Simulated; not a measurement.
# Charge state +1 of Mg_Sr in SrBr2 (Pnma), part 2 of 3

How does the lattice of SrBr2 (Pnma) respond to Mg_Sr at charge +1, and which states lie at the filling edge? The model is a cell of 48 host atoms with 1 Sr taken out and 1 Mg put in.

Plane-wave PAW DFT, PBEsol; relaxation and single points of a defect supercell at fixed charge in a uniform background.

So far: The structure; Relaxing the atoms, PBEsol.

### 3. Levels and charges at this geometry

Level of this step: plane-wave PAW DFT, PBEsol; single point of a charged defect supercell on the structure relaxed with PBEsol.

This run also reports how far each state near the gap is spread, and the spin density at the nuclei.

Input file qp1_M1.point/input.yaml:

```yaml
crystal:
  checkpoint: "../qp1_M1.relax.run"
  host: checkpoint
total_charge: 1
basis:
  ecutwfc: 420
  xc_grid: 2
hamiltonian:
  xc: pbesol
kpoints:
  mp_grid: { grid: [1, 1, 1] }
magnetization:
  spin_polarized: true
  initial_magnetization: 1
  spin_locking: { lock_magnetization: hard }
scf:
  occupations: { method: fixed }
  max_iter: 80
output:
  forces: true
  eigenvalues: true
  charged_corrections:
    epsilon: [3.26, 3.26, 3.29]
    static_epsilon: [6.43, 6.55, 6.35]
    defect_position: [0.690687, 0.649867, 0.70918]
  eigenstates: { localisation: true }
  populations: true
  efg: {}
  band_densities: [{ bands: [v1, v1] }, { bands: [c1, c1] }]
  write_density: true
  write_potential: true
  volumetric_format: npy
checkpoint:
  read: "../qp1_M1.relax.run"
  write: "../qp1_M1.point.run"
  compress: false
  write_wavefunctions: false
  write_every: 100000
```

Command:

```console
$ dft run input.yaml --threads 4 --pin off --max-ram 6594MiB --backend cpu --events-out ev --progress --plain --runs-dir out
```

Numbers of over 12 decimals in the logs are rounded to 6 here.

Log:

```text
[...]
crystal.checkpoint: the structure is that of <dir>, a `relax` run, at its step 8: its result, under pbesol at a charge of 1 e; 48 atoms read, 0 with a starting moment; crystal.structure_sha256 for this input is
Sr: output.efg is read without spin–orbit coupling, which moves field gradients at and beside such atoms by some per cent and up to a factor of two; PAW files take it under magnetization.noncollinear and magnetization.spin_orbit
[...]
Crystal: 48 atoms, lattice volume = 1620.549 Å³
Basis set: ecut = 420 eV, 31671 PW (Γ), exchange–correlation on 200×200×200 points (8 copies of the dense FFT grid, shifted against one another)
Bands: 240, of which v1, the nominal top of the filled ones, is band 192 counted from 1 (191 counted from 0)
Symmetry: 1 space group operations
[...]
k-points: 1
[...]
Stability of the state it starts from, as read at its close in the collinear treatment: not read negative (Ritz values of 1 − χ₀K, real part plus size of imaginary part, from 1.0 to 1.3, by its mixing steps under no symmetry); [...]
Starting moments: Σ|m| = 1 μB on 48 of 48 sites; this step starts from the density that it was given
[...]
SCF iter   1: F=—  HF=-141965.152544 eV  |F-HF|=—  |Δ(HF+E_count)|=         —  Δρ=4.13e-7 (↑2.57e-7 ↓4.13e-7)  dr2=1.39e-8  dr2_m=2.99e-10  M=1.000 μB ∫|m|=1.093 μB  β_m=0.30  ethr=1.14e-11  ⟨swp⟩=3.5  Hψ=1173  notcnv=0
[...]
SCF iter   2: F=-141965.152544 eV  HF=-141965.152544 eV  |F-HF|=8.73e-9  |Δ(HF+E_count)|=   3.73e-9  Δρ=2.19e-7 (↑1.89e-7 ↓2.19e-7)  dr2=4.82e-9  dr2_m=3.76e-11  M=1.000 μB ∫|m|=1.093 μB  ethr=3.62e-12  ⟨swp⟩=8.0  Hψ=2601  notcnv=0
SCF 1 converged in 2 iterations: F = -141965.152544 eV  dr2 = 4.82e-9
[...]
SCF converged after 2 iterations
[...]
Magnetization: 1.0000 μB (192.0000 up, 191.0000 down)
Absolute magnetization: 1.0775 μB (∫|ρ↑−ρ↓|, with the PAW one-centre terms)
[...]
Per-site moments (μB) at R_I (Å): [(5.968008199712272e-5, 1.251787), (-0.000404531, 1.260875), (5.954104350438689e-5, 1.251904), [... 45 left out ...]
Free energy (F): -141965.152544 eV
[...]
Internal energy: -141965.152544 eV  (E = F + TS)
E sigma→0 (E₀):  -141965.152544 eV
Fermi energy:    2.661078 (↑ 2.661078, ↓ 2.619158) eV
[...]
--- Forces (eV/Å), atoms counted from 1 ---
  atom   1  Sr     0.01053733    -0.00285604    -0.00474446
  atom   2  Sr     0.00136798     0.00543518     0.00437852
  [... 11 atoms left out ...]
  atom  14  Sr     0.01424924     0.00021949     0.00051361
  [... 1 atom left out ...]
  atom  16  Mg    -0.00154922    -0.00227836     0.00548548
  [... 3 atoms left out ...]
  atom  20  Br    -0.00043067    -0.00055276     0.00022647
  atom  21  Br    -0.00671687    -0.00064981     0.00506936
  [... 1 atom left out ...]
  atom  23  Br    -0.00566665     0.00099915     0.00501749
  [... 10 atoms left out ...]
  atom  34  Br    -0.00421239    -0.00171011    -0.00979302
  [... 1 atom left out ...]
  atom  36  Br    -0.00284983     0.00322077    -0.01109066
  [... 3 atoms left out ...]
  atom  40  Br    -0.00494819     0.00063104    -0.01158313
  [... 3 atoms left out ...]
  atom  44  Br    -0.00163703    -0.00072529     0.00155727
  [... 4 atoms left out ...]
  max |Σ_I F_I| component: 7.62e-6 eV/Å
--- PAW observables at the nuclei: V_zz in 10²¹ V/m², potentials from the cell's mean, atoms counted from 1 ---
  atom   1  Sr V_zz =    -1.546968   η = 0.3733   by run symmetry: allowed
            electrostatic potential = -5505.295114 V   contact ρ = 400380.418652 e/Å³   contact ρ_s (e/Å³): all electrons -0.015699, valence -0.015554
  [... 24 lines on atoms farther from the defect left out ...]
  atom  14  Sr V_zz =    +2.770691   η = 0.0203   by run symmetry: allowed
[...]
atom  16  Mg V_zz =    +0.595586   η = 0.3373   by run symmetry: allowed
[...]
atom  20  Br V_zz =   +10.584996   η = 0.0508   by run symmetry: allowed
[...]
atom  21  Br V_zz =    -6.139225   η = 0.3561   by run symmetry: allowed
[...]
atom  23  Br V_zz =    -6.137916   η = 0.3555   by run symmetry: allowed
[...]
atom  34  Br V_zz =   +10.167486   η = 0.6645   by run symmetry: allowed
[...]
atom  36  Br V_zz =   +10.140451   η = 0.6647   by run symmetry: allowed
[...]
atom  40  Br V_zz =    +8.678257   η = 0.9492   by run symmetry: allowed
[...]
atom  44  Br V_zz =   +22.039541   η = 0.1694   by run symmetry: allowed
[...]
F Makov-Payne    = n/a  (the rows are of the electrons' constant alone; dft place-levels tells what screens the charge)
[...]
--- Band table (eV) ---
[...]
--- Löwdin populations: 48 sites ---
  site symbol       q [e]    m [muB]
     0     Sr      8.4140    -0.0003
     1     Sr      8.4130    -0.0008
  [... 11 atoms left out ...]
    13     Sr      8.4037    -0.0001
  [... 1 atom left out ...]
    15     Mg      8.5734    -0.0007
  [... 3 atoms left out ...]
    19     Br      7.6489     0.0053
    20     Br      7.6503     0.0081
  [... 1 atom left out ...]
    22     Br      7.6503     0.0080
  [... 10 atoms left out ...]
    33     Br      7.6203     0.0612
  [... 1 atom left out ...]
    35     Br      7.6202     0.0614
  [... 3 atoms left out ...]
    39     Br      7.5949     0.0753
  [... 3 atoms left out ...]
    43     Br      7.4913     0.2456
  [... 4 atoms left out ...]
  spilling = 0.009318 (of n_electrons = 383.000000)
--- Band densities, each state counted as filled ---
  window                                       electrons  max residual (eV)  cut levels
  bands: [v1, v1]                    1.000000 + 1.000000             1.2e-5           0
  bands: [c1, c1]                    1.000000 + 1.000000             4.3e-5           0
```

The job ended after 19 s (4 threads of Arm Neoverse V2, shared host; peak memory 2.6 GiB).

States next to the filling edge at the first k-point, on the run's own zero (eigenstates.tsv). The participation number counts the atoms that a state is spread over, of 48; bands count from 0.

```
spin  band  energy (eV)  occupation  participation  largest share on  share
down   185        2.441        1.00           12.3              Br40   0.23
down   186        2.472        1.00           11.8              Br35   0.16
down   187        2.489        1.00           25.8              Br26   0.06
down   188        2.509        1.00           26.6              Br39   0.08
down   189        2.535        1.00           11.6              Br36   0.18
down   190        2.619        1.00           21.8              Br44   0.09
down   191        2.761        0.00           12.0              Br44   0.23
down   192        6.902        0.00           25.1              Mg16   0.14
down   193        7.514        0.00           33.8              Mg16   0.08
down   194        7.719        0.00           40.1               Sr2   0.04
down   195        7.886        0.00           32.7               Sr9   0.06
  up   186        2.456        1.00           14.0              Br35   0.14
  up   187        2.457        1.00           22.1              Br39   0.10
  up   188        2.465        1.00           24.3              Br47   0.07
  up   189        2.492        1.00           15.5              Br36   0.14
  up   190        2.562        1.00           19.7              Br44   0.09
  up   191        2.661        1.00           30.8              Br44   0.05
  up   192        6.898        0.00           25.1              Mg16   0.14
  up   193        7.510        0.00           33.8              Mg16   0.08
  up   194        7.716        0.00           40.1               Sr2   0.04
  up   195        7.883        0.00           32.7               Sr9   0.06
  up   196        7.980        0.00           23.2               Sr9   0.11
```

Under PBEsol at the zone centre alone, the highest filled state is spin up, spread over 31 of 48 atoms, and the lowest empty one, 0.10 eV above it, is spin down, spread over 12 of 48 atoms.

Valence electrons by atom (Löwdin), nearest atoms first, with the excess over far atoms of the same element, which can also hold differences between inequivalent host sites (the log counts sites from 0):

```
atom  distance from the centre (Å)  electrons  excess
Mg16                          0.43      8.573       -
Br36                          2.53      7.620  -0.035
Br34                          2.53      7.620  -0.035
Br40                          2.56      7.595  -0.060
Br21                          3.05      7.650  -0.005
Br23                          3.05      7.650  -0.005
Br20                          3.07      7.649  -0.006
Br44                          3.39      7.491  -0.164
```

The largest moments in the atoms' spheres: Br44 0.21, Br45 0.06, Br40 0.06, Br29 0.05, Br31 0.05, Br36 0.04 μB.

Contact couplings A = (2/3) μ0 ge μB gN μN ρs / (2S h), for each element's most abundant magnetic isotope:

```
atom  isotope  distance from the centre (Å)  contact spin density (e/Å³)  A (MHz)
Br44     79Br                          3.39                       0.0440      7.3
Br40     79Br                          2.56                       0.0414      6.9
Br36     79Br                          2.53                      -0.0175     -2.9
Br34     79Br                          2.53                      -0.0174     -2.9
Br37     79Br                          6.27                      -0.0161     -2.7
Br45     79Br                          5.27                      -0.0156     -2.6
Br21     79Br                          3.05                      -0.0100     -1.7
Br23     79Br                          3.05                     -0.00998     -1.7
 Sr2     87Sr                          4.88                      -0.0417      1.2
 Sr4     87Sr                          4.88                      -0.0417      1.2
```

Spin density in the bc plane at fractional x = 0.693, through the centre, with atoms of Sr and Mg and Br within 0.45 Å of it.

Values in units of 1e-2 e/Å³, 13 rows by 16 columns, each cell a mean:
```
0.0 0.0 0.0 0.0 0.0 0.0 0.0 0.0 0.0 0.0 0.0 0.1 0.0 0.0 0.0 0.0
0.0 0.0 0.0 0.0 0.0 0.0 0.0 0.0 0.0 0.1 0.2 0.9 0.1 0.0 0.0 0.0
0.0 0.1 0.0 0.0 0.0 0.0 0.0 0.0 0.0 0.0 0.0 0.1 0.1 0.4 0.0 0.0
0.6 1.2 0.7 0.3 0.0 0.0 0.0 0.0 0.0 0.0 0.0 0.0 0.3 1.4 0.1 0.0
0.2 0.6 1.1 0.5 0.0 0.0 0.0 0.0 0.1 0.0 0.0 0.0 0.1 0.1 0.0 0.0
0.0 0.0 0.0 0.0 0.0 0.0 0.0 0.1 0.1 0.0 0.0 0.1 0.2 0.1 0.0 0.0
0.0 0.0 0.0 0.0 0.0 0.0 0.0 0.0 0.1 0.0 0.0 0.1 0.1 0.0 0.0 0.0
0.0 0.0 0.0 0.1 0.0 0.0 0.0 0.0 0.0 0.0 0.0 0.0 0.0 0.0 0.0 0.0
0.0 0.0 0.0 0.1 0.0 0.0 0.0 0.0 0.0 0.0 0.0 0.0 0.0 0.0 0.0 0.0
0.0 0.0 0.0 0.0 0.0 0.1 0.0 0.0 0.0 0.1 0.0 0.0 0.0 0.0 0.0 0.0
0.0 0.0 0.0 0.0 0.0 0.0 0.0 0.0 0.1 0.2 0.3 0.1 0.0 0.0 0.0 0.0
0.1 0.0 0.0 0.0 0.0 0.0 0.0 0.0 0.0 0.0 0.1 0.1 0.0 0.0 0.0 0.1
0.2 0.0 0.0 0.0 0.0 0.0 0.0 0.0 0.0 0.0 0.0 0.0 0.0 0.0 0.0 0.1
```
Columns run along b (14.4 Å), rows up along c (14.4 Å). Atoms in or near the plane, at fractional coordinates: Sr at (0.49, 0.04), Sr at (0.99, 0.54), Sr at (0.16, 0.21), Mg at (0.62, 0.69), Br at (0.00, 0.07), Br at (0.51, 0.57), Br at (0.11, 0.68), Br at (0.61, 0.18).

Electrostatic potential energy in the bc plane at fractional x = 0.693, through the centre, with atoms of Sr and Mg and Br within 0.45 Å of it. With pseudopotentials it is smooth inside the atoms' cores, unlike the true potential.

Ten even steps from '0' (-68 eV) to '9' (10 eV), each cell a mean:
```
99999999999999999987567899999999999999999
88999999999999999999999999999999999999888
78899999999999999999999999877999999999877
78899999999999999987899999877899999999988
99999999999999999988899999999999999999999
99988899999888999999999877789999999999999
99731258998877889999998730158999999999999
99720017999877889999999862258999999999999
99975458999998899987668988889999999999999
68999999999999999972002799999988899998754
03799999999999999984101699999987789998400
02789999999999999999877999999999999998620
67899999999999999999999999999999999999887
99999999999999999988899999999999999999999
99999999999999999887788999999999999999999
99999999999999999988788999999999999999988
99999889999999999999899999999999999999999
99987445899999999999999989999998888999999
99983000379999999999998622479998777889999
99986200378999999999998500038998877889999
57899877889999999999999853368999998999986
00589999999999999876678999999999999999840
01489999999999998720016899999999999999972
77899999999989999740004899999999999999998
```
Columns run along b (14.4 Å; values clipped at the 3rd and 97th percentile), rows up along c (14.4 Å). Atoms in or near the plane, at fractional coordinates: Sr at (0.49, 0.04), Sr at (0.99, 0.54), Sr at (0.16, 0.21), Mg at (0.62, 0.69), Br at (0.00, 0.07), Br at (0.51, 0.57), Br at (0.11, 0.68), Br at (0.61, 0.18).

Valence density in the bc plane at fractional x = 0.693, through the centre, with atoms of Sr and Mg and Br within 0.45 Å of it. It is the smooth field of the valence electrons, not physical close to the nuclei.

Ten steps, logarithmic in the rise over the least value, from '0' (0 e/Å³) to '9' (15 e/Å³), each cell a mean:
```
11100000001111100023443100000000000000001
21000000000000000011110012222100000000122
32100000000000001222110012343210000000133
22100000000000001233321012333210000000112
11110000000000001233321101122110001110000
01233221000111100111111123210000012221100
12344443101233210000000279950000012222100
12343343211123210011111148851000001111100
11234443100001101123433211111111110001111
42111211000000001234334321001233321101344
65310000000000000134434421001233332112565
65310000000000000012333210000012221101456
33111111000000000000111000000000000000123
00011222210000000011110000000000000000111
10001222210000000123321000000000000001222
21000111110000000012321000000000000011233
21101111000000000000111000000000000001222
10113454210012221000011222210001121100011
00025656531112222100012444432101333210000
11114566531011221100012442343111233210111
43211233210000011000011344442100001001234
34421000011111000234431112211000000001344
34431000012222111356554100000000000001234
33320000012232111256565200000000000000012
```
Columns run along b (14.4 Å), rows up along c (14.4 Å). Atoms in or near the plane, at fractional coordinates: Sr at (0.49, 0.04), Sr at (0.99, 0.54), Sr at (0.16, 0.21), Mg at (0.62, 0.69), Br at (0.00, 0.07), Br at (0.51, 0.57), Br at (0.11, 0.68), Br at (0.61, 0.18).

(Part 2 of 3 ends here.)

[Logs are printed without paths, hosts, clocks, repeated set-up lines and the standing remarks that a program may print on its own settings, such as how far it seeks lower states.]

[Hosts, paths, dates, database ids (printed as entryN), source tags and the programs' standing remarks are cut or masked in the printed files.]

[A defect's name tells the site on which it was built; relaxed atoms can leave that site.]

[For some hosts the program warned that the k-mesh of the response run may be too coarse for force constants and the static dielectric constant; such warnings are not shown here.]
